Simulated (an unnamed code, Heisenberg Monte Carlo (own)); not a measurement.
**CaRhO3: checking a spin model with pencil and paper**

Given the computed couplings of CaRhO3, work out by hand what they imply, and check the program's own numbers.

Method: PBE with U = 2 eV on Rh d; plane-wave spin-polarised DFT, collinear, default PAW files, exchange couplings from one run's states, in the unnamed code.

**1. Set-up**

It takes space group Cmcm (No. 63, orthorhombic). Conventional cell: a = 3.113 Å, b = 9.802 Å, c = 7.298 Å, α = 90.00°, β = 90.00°, γ = 90.00°. Nearest to Ca lie 8 O at 2.31 to 2.51 Å. Nearest to Rh lie 6 O at 1.97 to 2.03 Å. Nearest to O lie 2 Rh at 1.97 Å and 2 Ca at 2.31 Å. Nearest to O lie 2 Rh at 2.03 Å and 3 Ca at 2.44 to 2.51 Å. Farther neighbours and most contacts between anions are not listed.

**2. Given**

File input.yaml:

```yaml
crystal:
  lattice:
    - [1.5565709103, -4.9009609359, 0.0]
    - [1.5565709103, 4.9009609359, 0.0]
    - [0.0, 0.0, 7.2975860801]
  atoms:
    - { symbol: Ca, position: [0.74983703, 0.25016297, 0.25] }
    - { symbol: Ca, position: [0.25016297, 0.74983703, 0.75] }
    - { symbol: Rh, position: [0.0, 0.0, 0.5], spin: 0.4 }
    - { symbol: Rh, position: [0.0, 0.0, 0.0], spin: 0.4 }
    - { symbol: O, position: [0.07550895, 0.92449105, 0.25] }
    - { symbol: O, position: [0.92449105, 0.07550895, 0.75] }
    - { symbol: O, position: [0.37341133, 0.62658867, 0.44780441] }
    - { symbol: O, position: [0.62658867, 0.37341133, 0.55219559] }
    - { symbol: O, position: [0.37341133, 0.62658867, 0.05219559] }
    - { symbol: O, position: [0.62658867, 0.37341133, 0.94780441] }
magnetization:
  spin_polarized: true
kpoints:
  mp_grid: { grid: [8, 8, 4] }
  band_path:
    path:
      - [0.0, 0.0, 0.0]
      - [-0.5, 0.5, 0.0]
      - [-0.2752182733, 0.7247817267, 0.0]
      - [0.2752182733, 0.2752182733, 0.0]
      - [0.0, 0.0, 0.0]
      - [0.0, 0.0, 0.5]
      - [0.2752182733, 0.2752182733, 0.5]
    npoints: 11
hamiltonian:
  xc: pbe
  hubbard:
    sites: [{ species: Rh, l: d, u_eff: 2.0, starting_ns: occupation_matrices }]
scf:
  occupations: { method: fermi_dirac, width: 0.05 }
  lower_state_search: "off"
output:
  write_bands: true
  eigenstates:
    nscf_kmesh: { grid: [8, 8, 4] }
    top_band: c90
    exchange_couplings: { magnetic: [{ species: Rh }] }
checkpoint:
  read: ground.run
```

On the command line:

```bash
$ dft run input.yaml --threads 4 --pin off --max-ram 15360MiB --backend cpu --events-out ev --progress --plain --runs-dir out
```

Numbers of over 12 decimals in the logs are rounded to 6 here.

The log of the run:

```text
[...]
k-point 1 ↑: bands = [... 41 lower, 10.0166, 10.1000, 10.9750, 10.9969, 11.0351, 13.7550, 14.2377, 14.3999, ... 7 higher]
  k-point 2 ↑: bands = [... 41 lower, 10.0784, 10.5234, 10.5234, 11.0873, 11.0873, 14.1808, 14.1808, 14.3181, ... 7 higher]
  k-point 62 ↓: bands = [... 41 lower, 10.0483, 11.4316, 11.4316, 11.6030, 11.6030, 14.5253, 14.5253, 14.8416, ... 7 higher]
Occupation matrices written to <dir>
[key lines of the parts left out:]
SCF converged after 14 iterations
Magnetization: 1.9985 μB (45.9992 up, 44.0008 down)
Free energy (F): -19843.342466 eV
Fermi energy:    11.442166 eV
```

Wall time 6.2 min (4 threads of Arm Neoverse V2, shared host); peak memory 2 GiB.

This run about the ferromagnetic state, at constrained moments, gave the couplings below. The convention is E = −Σ J_ij e_i·e_j over ordered pairs of unit vectors, so every pair counts twice and J > 0 favours parallel moments. The Rh atoms that carry the moments see the same couplings, so one of them stands for all; s is +1 for neighbours whose moment is parallel in this state and −1 for opposed ones.

```
distance (Å)  neighbours z   s  J (meV)
        3.11             2  +1     7.38
        3.65             2  +1     7.38
        4.80             4  +1    0.681
        5.14             4  +1   0.0897
        6.23             2  +1   -0.273
        6.31             8  +1   0.0247
        6.77             4  +1   0.0742
        7.22             4  +1  -0.0622
        7.30             2  +1     -3.4
        7.69             8  +1   0.0261
        7.93             4  +1    0.227
```

Shells beyond 7.93 Å are left out: from this cut on the running sum stays, over the next shells, within 2.5 % of the sum out to 11.9 Å, so closeness to the program's value is partly built in; the exercise shows the formula.

**3. Mean-field temperature**

In mean field each spin sees h = 2 J₀ m along its own direction, with J₀ = Σ z s J (the 2 comes from counting each pair twice). For classical unit spins m = coth x − 1/x with x = h/k_BT, which is x/3 for small x, so order sets in at k_BT = 2 J₀/3.

| distance (Å) | z × s × J | term (meV) | running J₀ (meV) | 2 J₀/3k_B (K) |
| --- | --- | --- | --- | --- |
| 3.11 | 2 × (+1) × (7.38) | 14.8 | 14.8 | 114 |
| 3.65 | 2 × (+1) × (7.38) | 14.8 | 29.5 | 228 |
| 4.80 | 4 × (+1) × (0.681) | 2.72 | 32.2 | 249 |
| 5.14 | 4 × (+1) × (0.0897) | 0.359 | 32.6 | 252 |
| 6.23 | 2 × (+1) × (-0.273) | -0.546 | 32.1 | 248 |
| 6.31 | 8 × (+1) × (0.0247) | 0.198 | 32.3 | 250 |
| 6.77 | 4 × (+1) × (0.0742) | 0.297 | 32.6 | 252 |
| 7.22 | 4 × (+1) × (-0.0622) | -0.249 | 32.3 | 250 |
| 7.30 | 2 × (+1) × (-3.4) | -6.8 | 25.5 | 197 |
| 7.69 | 8 × (+1) × (0.0261) | 0.209 | 25.7 | 199 |
| 7.93 | 4 × (+1) × (0.227) | 0.908 | 26.6 | 206 |

With k_B = 0.08617 meV/K: T = 2 × 26.62 / (3 × 0.08617) = 206 K. The program, summing all shells, gives 210 K.

**4. Energies of other orders**

The energy of a collinear order is −Σ z s J a spin, with the signs s of that order. Summed by program over every pair out to 11.9 Å, against the free energies of self-consistent runs at a smearing of 0.05 eV (meV a magnetic atom, above «ferro ++»; q in fractions of the reciprocal vectors of the smallest cell):

| typed order | from the couplings | self-consistent | largest moment (μB) |
| --- | --- | --- | --- |
| antiferro q=(1/2,1/2,0) +−+− | 2.36 | 2.39 | 0.44 |
| antiferro q=(0,0,1/2) +−+− | 6.05 | 6.58 | 0.42 |
| antiferro q=(1/2,1/2,1/2) +−+− | 7.04 | 7.66 | 0.42 |
| antiferro +− | 34.2 | 31.7 | 0.40 |

**5. Results**

```yaml
j0_from_the_table: 26.6 meV
mean_field_temperature_by_hand: 206 K
mean_field_temperature_of_the_program: 210 K
```

What this shows: The table gives J₀ = 26.6 meV and a mean-field temperature of 206 K, 2.1 % from the program's value. Summed by distance, the neighbours at 3.11 Å support the order most, with 14.8 meV. The negative terms, 3 of 11, work against the order and lower J₀ by 7.59 meV together. The couplings miss the energies of the other orders by up to 8 %; leaving out the last 1 Å of pairs moves the sums by up to 0.796 meV. Monte Carlo (own code) at these settings puts a heat-capacity peak at 89.9 K, with an order of 0.03 along this pattern at the lowest temperature, so the peak need not be this order's. Mean field leaves out fluctuations and overshoots; the program gave no Tyablikov temperature for this state. The measured 90 K (antiferromagnetic ordering; “NaIrO3 - A pentavalent post-perovskite” (2010, arxiv:1011.5125)) is not set against the computed temperatures: the state computed is of another kind than the measured one, or its couplings lead away from it.

What this leaves open: This exercise is set only for crystals whose listed pairs give the program's mean-field value within 4 %, so that agreement is no test of the method. Temperatures are for classical spins of fixed length. The cell is a computed entry of a database, at its computed volume; whether it is the phase that this substance takes at low temperature was not checked, so the results belong to this structure alone. The self-consistent state leaves out spin–orbit coupling, though moments sit on 4d or 5d atoms. The program's own search for lower states was off in the run that this rests on.

[Logs and program files are shortened in this print: banners, set-up blocks, solver, clock and traceback lines can be left out without a mark of their own.]

[Logs are printed without paths, hosts, clocks, repeated set-up lines and the standing remarks that a program may print on its own settings, such as how far it seeks lower states.]

[Hosts, paths, dates, database ids (printed as entryN), source tags and the programs' standing remarks are cut or masked in the printed files.]

[Where a cell is said to come from a database of computed structures, the database is the Materials Project.]
